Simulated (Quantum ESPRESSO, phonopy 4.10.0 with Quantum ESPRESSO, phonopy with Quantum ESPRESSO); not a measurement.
# PrP (Fm-3m): two roads to the force constants, part 4 of 4

Aim: phonons of PrP (Fm-3m) by perturbation theory and by displaced supercells.

Quantum ESPRESSO 7.5; DFT PBEsol, scalar-relativistic, plane waves, PseudoDojo norm-conserving, 4f in core pseudopotentials.

So far. Step 8 (Sums over the zone): At 300 K the heat capacity has reached 94 % of the Dulong-Petit value. Step 9 (Zone-centre analysis): The rule moves no optical mode by more than 0.2 cm⁻¹. The relaxed cell has a = 5.865 Å (conventional setting).

## Step 15: From forces to phonons (continued)

No LO-TO term; unit eigenvectors of the mass-weighted matrix. The modes at Γ (shares of kinetic energy by element, %):

```tsv
mode	frequency (cm⁻¹)	symmetry	Pr %	P %
1	0.0	T1u	82	18
2	0.0	T1u	82	18
3	0.0	T1u	82	18
4	206.2	T1u	18	82
5	206.2	T1u	18	82
6	206.2	T1u	18	82
```

Frequencies (cm⁻¹) at each irreducible wavevector; negative means imaginary. Frequencies by wavevector:

```tsv
q (fractions)	star	mode 1	mode 2	mode 3	mode 4	mode 5	mode 6
0 0 0	1	0	0	0	206.2	206.2	206.2
-0.5 0 0	4	108.6	108.6	169.9	241.1	241.1	290.1
-0.5 -0.5 0	3	97.24	97.24	128.5	216.3	216.3	251.4
```

Phonopy, no LO-TO term. Phonon branches along the path, in cm⁻¹:

```tsv
point	branch 1	branch 2	branch 3	branch 4	branch 5	branch 6
Γ	0	0	0	206	206	206
halfway	84	84	120	226	226	235
X	97	97	128	216	216	252
halfway	99	108	128	218	224	253
U	103	128	128	223	241	256
jump to K	103	128	128	223	241	256
halfway	90	97	134	221	239	252
Γ	0	0	0	206	206	206
halfway	81	81	124	223	223	250
L	109	109	170	241	241	290
halfway	108	116	152	232	245	271
W	120	122	122	224	248	248
halfway	107	110	128	220	229	253
X	97	97	128	216	216	252
```

The phonon branches as a text plot (rows in cm⁻¹):

```
    284 |                                      ******
    272 |                                     *      **
    260 |                *******             *         **
    248 |        ******** **  ****          *       *************
    236 |      **        *      ***        *  *********     **
    224 |    *******  **************     *****         *********
    212 |****       ***           *********                    **
    199 |
    187 |
    175 |                                        **
    163 |                                      **  **
    151 |                    **               *      **
    139 |                 ***  **            *         **
    127 |       *************               *            ********
    115 |     **        *    **  *                ************
    103 |          *************  *        *  *********       ***
     91 |    *  ***             **        *  *
     79 |   * **                 * *        *
     66 |    *                    *      * *
     54 |  **                      **     *
     42 |                           *   **
     30 | **                         ** *
     18 | *                          **
      6 |*                             *
         Γ           X  U|K            Γ         L        W     X
```

Phonopy on the run's constants, 17x17x17 mesh, Gaussian sigma 2.3 cm-1. Table of phonon density of states by wavenumber; read off at these points; values in 1/cm⁻¹/cell:

```tsv
wavenumber (cm⁻¹)	P	Pr
-10.0	0	0
0.0	2.0e-5	9.0e-5
10.0	0	0
20.0	6.0e-5	3.1e-4
30.0	3.0e-5	1.6e-4
40.0	3.0e-4	0.00162
50.0	2.0e-4	0.0012
60.0	5.5e-4	0.00368
70.0	8.1e-4	0.00643
80.0	0.001	0.0101
90.0	0.00127	0.0174
100.0	0.00304	0.0570
106.0	0.00264	0.0948
110.0	0.00179	0.0641
120.0	0.00134	0.0334
130.0	0.00123	0.0329
140.0	7.7e-4	0.0264
150.0	3.9e-4	0.0195
160.0	1.6e-4	0.0101
170.0	1.0e-5	0.00152
180.0	0	0
190.0	0	0
200.0	9.5e-6	0
210.0	0.00570	9.6e-4
220.0	0.0411	0.00319
226.1	0.0986	0.00463
230.0	0.0744	0.00332
240.0	0.0533	0.00219
250.0	0.0427	0.00166
260.0	0.0315	6.5e-4
270.0	0.0166	2.1e-4
280.0	0.00880	6.1e-5
290.0	0.00146	5.0e-7
300.0	0	0
```

Harmonic thermodynamic functions per atom, summed over the density of states scaled to three modes an atom; melting is ignored. Thermodynamic functions:

```tsv
T (K)	F_vib (meV/atom)	S (J/mol-atom/K)	C_V (J/mol-atom/K)
0	32.91	0	0
50	32.57	2.537	6.221
100	29.43	9.817	15.01
200	12.16	22.77	21.55
300	-16.44	31.91	23.33
400	-53.19	38.73	24.01
500	-96.22	44.12	24.34
600	-144.3	48.58	24.52
700	-196.7	52.37	24.63
800	-252.7	55.66	24.71
900	-311.9	58.58	24.76
1000	-374	61.19	24.79
```

The path and the densities of states were interpolated afterwards from the same force constants.

## Step 16: Side by side: QE ph.x and QE displaced cells

Numbers from this step:

| Quantity | Value |
| --- | --- |
| root-mean-square difference | 0.21 cm⁻¹ |
| largest difference | 0.32 cm⁻¹ |
| root-mean-square difference on the path | 0.1 cm⁻¹ |
| largest difference on the path | 0.2 cm⁻¹ |

The 12 of 15 modes that differ most. Frequencies side by side:

```tsv
q (reciprocal lattice)	mode	QE ph.x (cm⁻¹)	QE displaced cells (cm⁻¹)
0 0 0	4	205.8	206.2
0 0 0	5	205.8	206.2
0 0 0	6	205.8	206.2
0 0 -0.5	1	108.5	108.6
0 0 -0.5	2	108.5	108.6
0 0 -0.5	4	240.8	241.1
0 0 -0.5	5	240.8	241.1
0 0 -0.5	6	289.9	290.1
0 -0.5 -0.5	1	97.14	97.24
0 -0.5 -0.5	4	216	216.3
0 -0.5 -0.5	5	216	216.3
0 -0.5 -0.5	6	251.2	251.4
```

The two runs side by side. Further quantities:

```tsv
quantity	QE ph.x	QE displaced cells
CPU time (s, shared host)	1500	3200
```

The interpolated bands of the two lie on top of each other.

At the solved wavevectors the largest difference (acoustic modes at Γ apart) is 0.1 % of the highest mode.

## Step 17: Results

| Property | Result |
| --- | --- |
| space group after relaxation | Fm-3m |
| volume per atom | 25.2 Å³ |
| highest optical zone-centre mode (no LO-TO term) | 206.0 cm⁻¹ |
| q mesh | 2×2×2 |
| lowest mode on the q mesh (acoustic ones at the zone centre apart) | 97.1 cm⁻¹ |
| zero-point energy per atom | 32.9 meV |
| heat capacity at 300 K | 23.3 J/(mol atoms K) |
| vibrational entropy at 300 K | 31.9 J/(mol atoms K) |
| imaginary modes on the q mesh | none |

**Reading.** QE ph.x and QE displaced cells agree to 0.32 cm⁻¹ (0.1 % of the highest mode compared) on all solved modes but the acoustic ones at Γ, without the LO-TO term. PrP (Fm-3m) is dynamically stable on the 2×2×2 mesh; its spectrum reaches 290 cm⁻¹. At the PBEsol level the optical modes of PrP (Fm-3m) at the zone centre lie at 206 cm⁻¹. QE ph.x took 2.1 times less CPU time on a shared host, ground state included. These are harmonic frequencies at zero temperature: anharmonic shifts and linewidths and thermal expansion are left out. Spin-orbit coupling is left out, which can matter for the heavy elements here. In a metal the frequencies hang on the k mesh and the smearing, most of all near Kohn anomalies. The 4f electrons are frozen in the core as for a trivalent ion, in files made for PBE, so their moments and any magnetic order are left out. The relaxation ran at 44 Ry, under the 48 Ry recommended for these files; the stress of so short a basis can leave the cell about one per cent too small. The q mesh stands for a supercell only 8.3 Å across, so branches between the solved wavevectors are rough.

Simulated data, not a measurement (program: phonopy 4.10.0 with Quantum ESPRESSO).

Measured cost of this study's runs, whether or not they are used above (PBEsol, PrP, cutoff 44 Ry), on shared hosts:

| program | run | atoms | k-mesh | q-mesh | supercell | hardware | runs | wall time |
| --- | --- | --- | --- | --- | --- | --- | --- | --- |
| Quantum ESPRESSO's pw.x | SCF | 2 | 6×6×6 | – | – | 4 MPI ranks of Arm Neoverse V1 | 1 | 2.6 s |
| Quantum ESPRESSO's pw.x | cell relaxation | 2 | 10×10×10 | – | – | 4 MPI ranks of Arm Neoverse V1 | 1 | 26 s |
| Quantum ESPRESSO's pw.x | SCF | 2 | 10×10×10 | – | – | 4 MPI ranks of Arm Neoverse V1 | 1 | 6.8 s |
| Quantum ESPRESSO's ph.x | phonons by linear response | 2 | 10×10×10 | 2×2×2 | – | 4 MPI ranks of Arm Neoverse V1 | 1 | 6.3 min |
| Quantum ESPRESSO's q2r.x | real-space force constants | 2 | 10×10×10 | 2×2×2 | – | 1 thread of Arm Neoverse V1 | 1 | 0.47 s |
| Quantum ESPRESSO's matdyn.x | phonon dispersion | 2 | 10×10×10 | 2×2×2 | – | 1 thread of Arm Neoverse V1 | 3 | 0.48 s each |
| Quantum ESPRESSO's matdyn.x | phonon density of states | 2 | 10×10×10 | 2×2×2 | – | 1 thread of Arm Neoverse V1 | 1 | 2 s |
| Quantum ESPRESSO's dynmat.x | zone-centre modes, IR and Raman | 2 | 10×10×10 | – | – | 1 thread of Arm Neoverse V1 | 2 | 0.47 s each |
| Quantum ESPRESSO's pw.x | SCF | 16 in the unit cell | 5×5×5 | – | 2×2×2 | 1 thread of Arm Neoverse V1 | 2 | 26 to 28 min each |

Each time is that of one step. Some steps read the files of earlier runs, which need not all be listed here.

[Host names and launcher messages were left out of these logs when they were recorded.]

[Logs are printed without paths, hosts, clocks, repeated set-up lines and the standing remarks that a program may print on its own settings, such as how far it seeks lower states.]

[Hosts, paths, dates, database ids (printed as entryN), source tags and the programs' standing remarks are cut or masked in the printed files.]
